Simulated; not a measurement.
**Li_i (void) in ZrO2 (P2_1/c): charge-transition levels and formation energies**

Wanted: the transition levels of a interstitial in ZrO2 (P2_1/c), from a cell of 96 host atoms with 1 Li put in.

Method: place-levels on r2SCAN runs: charge-transition levels and formation energies with image-charge correction and potential alignment at the atomic sites; PAW set soft_1.

**1. Starting point**

The cell holds 97 atoms: 32 Zr, 64 O and 1 Li. Its edges and angles: a = 10.304 Å, b = 10.454 Å, c = 10.658 Å, α = 90.0°, β = 99.4°, γ = 90.0°. It derives from ZrO2 (space group P2_1/c). Nearest the centre at fractional (0.042, 0.491, 0.255): Li97 at 0.00 Å, Zr28 at 2.04 Å, O59 at 2.04 Å, O30 at 2.04 Å, O29 at 2.04 Å, O60 at 2.07 Å, O8 at 2.25 Å, Zr49 at 2.57 Å.

Known beforehand: the electronic dielectric constant, principal values (4.99, 5.46, 5.48), and the static one, principal values (17.55, 22.75, 24.92), computed on the host (DFPT, PBEsol, on the r2SCAN cell), and a cell off the functional's own equilibrium shifts the ionic part.

The cell's shortest repeat is 10.3 Å.

**2. What was run first**

Levels follow from differences of total energies between charge states, each relaxed by itself.

Each atom starts 0.05 Å or so off its site in a random direction. Forces are taken at one point at (¼, ¼, ¼). The cell holds 1 electron fewer than the neutral one, with a uniform background that keeps it neutral on the whole.

The sampling was tested on the host first: at the k-points planned (1x1x1 shifted 0.25 0.25 0.25) its energy lies 0.000 eV an atom from the dense-mesh value, under the bound of 0.02 eV set for this test; that bounds the host's error, not the defect's.

One state's input; the others differ in charge, spin, start and seed, and in occupations where the table says so.

Input file qp1.relax/input.yaml:

```yaml
crystal:
  lattice:
    - [10.30448712, 0.0, 0.00352834]
    - [0.0, 10.45403705, 0.0]
    - [-1.74354127, 0.0, 10.51483505]
  atoms:
    - { symbol: Zr, position: [0.36192815, 0.47894413, 0.39512011] }
    - { symbol: Zr, position: [0.36192815, 0.27105587, 0.14512011] }
    - { symbol: Zr, position: [0.13807185, 0.22894413, 0.35487989] }
[... 2 atom lines left out ...]
    - { symbol: O, position: [0.0346024, 0.16684446, 0.17201239] }
[... 1 atom line left out ...]
    - { symbol: O, position: [0.22480158, 0.37868602, 0.23895345] }
[... 1 atom line left out ...]
    - { symbol: O, position: [0.22480158, 0.37131398, 0.48895345] }
[... 16 atom lines left out ...]
    - { symbol: Zr, position: [0.13807185, 0.72894413, 0.35487989] }
    - { symbol: Zr, position: [0.13807185, 0.52105587, 0.10487989] }
    - { symbol: O, position: [0.0346024, 0.58315554, 0.42201239] }
    - { symbol: O, position: [0.0346024, 0.66684446, 0.17201239] }
[... 2 atom lines left out ...]
    - { symbol: O, position: [0.27519842, 0.62131398, 0.26104655] }
[... 7 atom lines left out ...]
    - { symbol: O, position: [0.0346024, 0.58315554, 0.92201239] }
[... 1 atom line left out ...]
    - { symbol: O, position: [0.27519842, 0.62868602, 0.51104655] }
[... 5 atom lines left out ...]
    - { symbol: Zr, position: [0.86192815, 0.47894413, 0.39512011] }
    - { symbol: Zr, position: [0.86192815, 0.27105587, 0.14512011] }
[... 5 atom lines left out ...]
    - { symbol: O, position: [0.72480158, 0.37868602, 0.23895345] }
[... 2 atom lines left out ...]
    - { symbol: O, position: [0.9653976, 0.33315554, 0.32798761] }
    - { symbol: O, position: [0.9653976, 0.41684446, 0.07798761] }
[... 13 atom lines left out ...]
    - { symbol: Zr, position: [0.86192815, 0.77105587, 0.14512011] }
[... 6 atom lines left out ...]
    - { symbol: O, position: [0.77519842, 0.62131398, 0.26104655] }
[... 15 atom lines left out ...]
    - { symbol: Li, position: [0.042245, 0.490765, 0.254874] }
  host:
    repeats: [2, 2, 2]
    atoms:
      - { symbol: Zr, position: [0.7238563, 0.95788826, 0.79024022] }
      - { symbol: Zr, position: [0.7238563, 0.54211174, 0.29024022] }
      # ... 10 more atoms of the perfect host
total_charge: 1
basis:
  ecutwfc: 500
  xc_grid: 2
hamiltonian:
  xc: r2scan
  pseudopotentials: { kind: paw, paw: { folder: soft_1 } }
kpoints:
  mp_grid: { grid: [1, 1, 1], shift: [0.25, 0.25, 0.25] }
scf:
  occupations: { method: fixed }
  max_iter: 80
output:
  forces: true
  charged_corrections:
    epsilon: [[5.41, 0.0, 0.17], [0.0, 5.46, 0.0], [0.17, 0.0, 5.06]]
    static_epsilon: [[24.57, 0.0, 1.56], [0.0, 22.75, 0.0], [1.56, 0.0, 17.9]]
    defect_position: [0.042245, 0.490765, 0.254874]
relax:
  f_tol: 0.02
  max_steps: 80
  random_displacement: { amplitude: 0.05, seed: 7106 }
checkpoint:
  write: "../qp1.relax.run"
  compress: false
  write_wavefunctions: true
  write_every: 100000
```

Command:

```console
> dft run input.yaml --threads 4 --pin off --max-ram 15073MiB --backend cpu --events-out ev --progress --plain --runs-dir out
```

Defect states can disperse in a cell of this size, so the energy is taken again at a 2×2×2 shifted mesh, on the relaxed structure.

The run of this state that the levels use, under r2SCAN:

Input file qp1.point/input.yaml:

```yaml
crystal:
  checkpoint: "../qp1.relax.run"
  host: checkpoint
total_charge: 1
basis:
  ecutwfc: 500
  xc_grid: 2
hamiltonian:
  xc: r2scan
  pseudopotentials: { kind: paw, paw: { folder: soft_1 } }
kpoints:
  mp_grid: { grid: [2, 2, 2], shift: [0.5, 0.5, 0.5] }
scf:
  occupations: { method: fermi_dirac, width: 0.01 }
  max_iter: 80
output:
  forces: true
  eigenvalues: true
  charged_corrections:
    epsilon: [[5.41, 0.0, 0.17], [0.0, 5.46, 0.0], [0.17, 0.0, 5.06]]
    static_epsilon: [[24.57, 0.0, 1.56], [0.0, 22.75, 0.0], [1.56, 0.0, 17.9]]
    defect_position: [0.042245, 0.490765, 0.254874]
  eigenstates: { localisation: true }
  populations: true
  band_densities: [{ bands: [v1, v1] }, { bands: [c1, c1] }]
  write_density: true
  write_potential: true
  volumetric_format: npy
  elf: true
checkpoint:
  read: "../qp1.relax.run"
  write: "../qp1.point.run"
  compress: false
  write_wavefunctions: false
  write_every: 100000
```

Relaxations under r2SCAN at one point at (¼, ¼, ¼); times on 4 threads of Intel Xeon Platinum 8259CL at 2.50GHz (Skylake/Cascade Lake), shared host:

```csv
charge,moment (μB),occupations,outcome,steps,largest displacement against the far atoms (Å),time
0,1,fixed,converged,7,0.27,17 min
+1,0,fixed,converged,8,0.27,7 min
```

Single points under r2SCAN at a 2×2×2 shifted mesh; times on 4 threads of Intel Xeon Platinum 8259CL at 2.50GHz (Skylake/Cascade Lake), shared host:

```
charge  moment (μB)  occupations    outcome     time
     0            1  fermi-dirac  converged   16 min
    +1            0  fermi-dirac  converged  5.9 min
```

Distances (Å) from Li97 to the nearest atoms after relaxation with r2SCAN:

| charge | moment (μB) | 1. | 2. | 3. | 4. | 5. | 6. |
| --- | --- | --- | --- | --- | --- | --- | --- |
| 0 | 1 | O 1.82 | O 1.88 | O 2.08 | O 2.09 | O 2.21 | Zr 2.45 |
| +1 | 0 | O 1.81 | O 1.87 | O 2.08 | O 2.11 | O 2.19 | Zr 2.44 |

**3. place-levels, r2SCAN**

A charged cell interacts with its images and the background, and its potential has another zero than the host's. place-levels removes the first by a point-charge model, screened by the static dielectric constant since the ions have relaxed around the charge, and the second by comparing potentials at atoms far from the defect.

The host is a run of the defect-free crystal in the same cutoffs, grids and k-points, so that basis and sampling errors cancel in part in the differences. The host is run in a cell of 12 atoms on a matching mesh. Its band edges are searched through the zone by a band path, so the gap is smaller than, or equal to, that on the mesh. Chemical potentials are energies per atom of Li (bcc), run with the same functional and cutoff.

Input file levels.point.yaml:

```yaml
host:
  run: host.point.run
states: [q0_M1.point.run, qp1.point.run]
geometry_from:
  q0_M1.point.run: q0_M1.relax.run
  qp1.point.run: qp1.relax.run
  host.point.run: host.relax.run
chemical_potentials:
  Li:
    energy: -205.132397
    dataset: <sha256 of the dataset>
epsilon:
  - [5.41, 0.0, 0.17]
  - [0.0, 5.46, 0.0]
  - [0.17, 0.0, 5.06]
static_epsilon:
  - [24.57, 0.0, 1.56]
  - [0.0, 22.75, 0.0]
  - [1.56, 0.0, 17.9]
vertical:
  - { from: qp1.point.run, to: qp1.point_neutral.run }
```

Command:

```console
> dft place-levels levels.point.yaml -- --threads 4 --pin off --max-ram 15073MiB
```

Numbers of over 12 decimals in the logs are rounded to 6 here.

What it wrote:

```text
[... repeated set-up lines and file paths are left out, and long positions are rounded to six places ...]
(+1/0) 4.153 eV above the valence edge, 0.005 eV under the conduction edge
formation energy of charge +1: -3.217 eV with the Fermi level at the valence edge
formation energy of charge 0: +0.936 eV with the Fermi level at the valence edge
vertical +1 to 0: no energy, since no alignment is typed
  the change from vertical[0].from (qp1.point.run) to vertical[0].to (qp1.point_neutral.run): by its potential at epsilon [[5.41, 0, 0.17], [0, 5.46, 0], [0.17, 0, 5.06]] it stands at 0.117 0.433 0.263, with an rms radius of about 6.6 Å (4.4 3.8 3.2 Å across [...]
  edges by r2scan, gap 4.159 eV; the host is sampled to repeats of 27.12 Å
  the defect's cells are sampled to repeats of 27.12 Å, like sampling
  charge +1: -171042.6403 eV with its correction of +0.130 eV, at epsilon [[24.57, 0, 1.56], [0, 22.75, 0], [1.56, 0, 17.9]], aligned at sites: +0.0399 eV, mean over 51 atomic sites at or beyond 5.15 Å from the defect at [0.0422, 0.4908, 0.2549], with [...]
  charge 0: +0.000 eV for its dipole among its images, +0.000 omitted
  of states[1] (qp1.point.run): it parts from the run at its places by a charge that spreads by about 4.4 Å along one vector (1.8 Å or more is wide), by its potential at epsilon [[5.41, 0, 0.17], [0, 5.46, 0], [0.17, 0, 5.06]], taken for that of held ions [...]
  of states[0] (q0_M1.point.run): its displacements don't fall off away from the defect: farther atoms stand 0.024 Å off the host's places. [...]
  of vertical[0].from (qp1.point.run): its displacements don't fall off away from the defect: farther atoms stand 0.017 Å off the host's places. [...]
  of vertical[0].to (qp1.point_neutral.run): its displacements don't fall off away from the defect: farther atoms stand 0.017 Å off the host's places. [...]
```

Run time: 0.39 s. Hardware: 4 threads of Intel Xeon Platinum 8259CL at 2.50GHz (Skylake/Cascade Lake), shared host.

Levels between the charges placed, in eV above the valence top:

```
        gap (eV)  (+1/0)
r2SCAN      4.16    4.15
```

Corrections by state:

| charge | moment (μB) | image terms and alignment (eV) | band filling (eV) | ε used | over the lowest of its charge, as the program ranks them, band filling apart (eV) |
| --- | --- | --- | --- | --- | --- |
| +1 | 0.0 | 0.130 | - | principal values (17.55, 22.75, 24.92) | 0.000 |
| 0 | 1.0 | 0.000 | - | - | 0.000 |

The charged structures listed were also run neutral, and place-levels reads from each pair, by the potential or the spins, how wide the charge is by which they differ; that can be the carrier of either run.

```csv
charge,rms radius (Å),spread where it is widest against the cell (Å),wide from (Å),reading
+1,6.6,4.36,1.76,wide
```

The neutral runs of these pairs need not share the spin of the lowest neutral state, and very wide values only mean spread over the cell.

From the program's caveats on the states, each cut to its opening words:

- charge +1: it parts from the run at its places by a charge that spreads by about 4.4 Å along one vector (1.8 Å or more is wide), by its potential at epsilon [[5.41, 0, [...]
- charge +1: its displacements don't fall off away from the defect: farther atoms stand 0.017 Å off the host's places
- charge 0 (1 μB): its displacements don't fall off away from the defect: farther atoms stand 0.024 Å off the host's places
- charge 0 (1 μB): flagged: stability check not made

The host's formation energy from the elements is -3.743 eV per atom; it sets how far the chemical potentials can move.

Limit set by the element alone; other compounds of these elements are not counted. Chemical potentials from the elements' reference states: O 0.00 eV, Zr -11.23 eV, Li 0.00 eV. Formation energy by charge state (O-rich; gap 4.16 eV):

```
charge  at valence top (eV)  at conduction bottom (eV)  correction included (eV)
    +1                -3.22                       0.94                      0.13
     0                 0.94                       0.94                      0.00
```

(Fermi level (eV), lowest formation energy (eV)): (0.00, -3.22), (0.38, -2.84), (0.76, -2.46), (1.13, -2.08), (1.51, -1.71), (1.89, -1.33), (2.27, -0.95), (2.65, -0.57), (3.03, -0.19), (3.40, 0.19), (3.78, 0.56), (4.16, 0.94)

Limit set by the element alone; other compounds of these elements are not counted. Chemical potentials from the elements' reference states: Zr 0.00 eV, O -5.61 eV, Li 0.00 eV. Formation energies (Zr-rich), with the Fermi level at the valence top and at the conduction bottom (gap 4.16 eV):

```
charge  at valence top (eV)  at conduction bottom (eV)  correction included (eV)
    +1                -3.22                       0.94                      0.13
     0                 0.94                       0.94                      0.00
```

```json
{"Fermi level (eV)": "0.00", "lowest formation energy (eV)": "-3.22"}
{"Fermi level (eV)": "0.38", "lowest formation energy (eV)": "-2.84"}
{"Fermi level (eV)": "0.76", "lowest formation energy (eV)": "-2.46"}
{"Fermi level (eV)": "1.13", "lowest formation energy (eV)": "-2.08"}
{"Fermi level (eV)": "1.51", "lowest formation energy (eV)": "-1.71"}
{"Fermi level (eV)": "1.89", "lowest formation energy (eV)": "-1.33"}
{"Fermi level (eV)": "2.27", "lowest formation energy (eV)": "-0.95"}
{"Fermi level (eV)": "2.65", "lowest formation energy (eV)": "-0.57"}
{"Fermi level (eV)": "3.03", "lowest formation energy (eV)": "-0.19"}
{"Fermi level (eV)": "3.40", "lowest formation energy (eV)": "0.19"}
{"Fermi level (eV)": "3.78", "lowest formation energy (eV)": "0.56"}
{"Fermi level (eV)": "4.16", "lowest formation energy (eV)": "0.94"}
```

**4. Effect of the sampling**

The relaxations' own energies give the levels at their sampling, for comparison.

Input file levels.relax_mesh.yaml:

```yaml
host:
  run: host.relax.run
states: [q0_M1.relax.run, qp1.relax.run]
chemical_potentials:
  Li:
    energy: -205.132397
    dataset: <sha256 of the dataset>
```

Command:

```console
> dft place-levels levels.relax_mesh.yaml -- --threads 4 --pin off --max-ram 15073MiB
```

What it wrote:

```text
(+1/0) 4.165 eV above the valence edge, in the conduction band
formation energy of charge +1: -3.218 eV with the Fermi level at the valence edge
formation energy of charge 0: +0.947 eV with the Fermi level at the valence edge
  edges by r2scan, gap 4.159 eV; the host is sampled to repeats of 14.68 Å
[... the lines on each state left out ...]
```

It took 0.18 s on 4 threads.

Levels between neighbouring charges, in eV above the valence top:

|  | gap (eV) | (+1/0) |
| --- | --- | --- |
| one point at (¼, ¼, ¼) | 4.16 | 4.16 |
| a 2×2×2 shifted mesh | 4.16 | 4.15 |

Going from one point at (¼, ¼, ¼) to a 2×2×2 shifted mesh moves the levels that carry no band-filling term by up to 0.01 eV and formation energies against the elements by up to 0.01 eV.

**5. What came out**

```
gap of the host                                                          : 4.16 eV (r2SCAN)
level (plus 1/0)                                                         : 4.15 eV above the valence top
lowest of the charges placed, just above the valence top (0.02 eV)       : +1
lowest of the charges placed, just below the conduction bottom (0.02 eV) : +1
lowest formation energy at mid-gap of the charges run, O-rich            : -1.14 eV
lowest formation energy at mid-gap of the charges run, Zr-rich           : -1.14 eV
```

Of the charges placed (0 and +1), +1 is the lowest from 0.02 eV above the valence top to 0.02 eV below the conduction bottom, a gap of 4.16 eV. (+1/0) lies 0.01 eV from a band edge, less than the doubt on such levels. Charges above +1 and below 0 were not placed, so these runs say nothing of levels that involve them. States placed: +1 at 0 μB; 0 at 1 μB. Other spin states or structures, where not listed, weren't placed. Li is taken at its element; compounds, which aren't counted here, bound the chemical potentials and would shift these formation energies. Going from one point at (¼, ¼, ¼) to a 2×2×2 shifted mesh moves the levels that carry no band-filling term by up to 0.01 eV and formation energies against the elements by up to 0.01 eV. Limits: r2SCAN makes the gap too small and tends to spread out bound carriers; where a gas molecule sets a chemical potential or the host's formation energy, its binding is uncorrected.

[Logs are printed without paths, hosts, clocks, repeated set-up lines and the standing remarks that a program may print on its own settings, such as how far it seeks lower states.]

[Hosts, paths, dates, database ids (printed as entryN), source tags and the programs' standing remarks are cut or masked in the printed files.]

[Where a table of states has a column of steps, it counts the stored structures, which are thinned; the runs took as many ionic steps or more.]

[A defect's name tells the site on which it was built; relaxed atoms can leave that site.]

[For some hosts the program warned that the k-mesh of the response run may be too coarse for force constants and the static dielectric constant; such warnings are not shown here.]
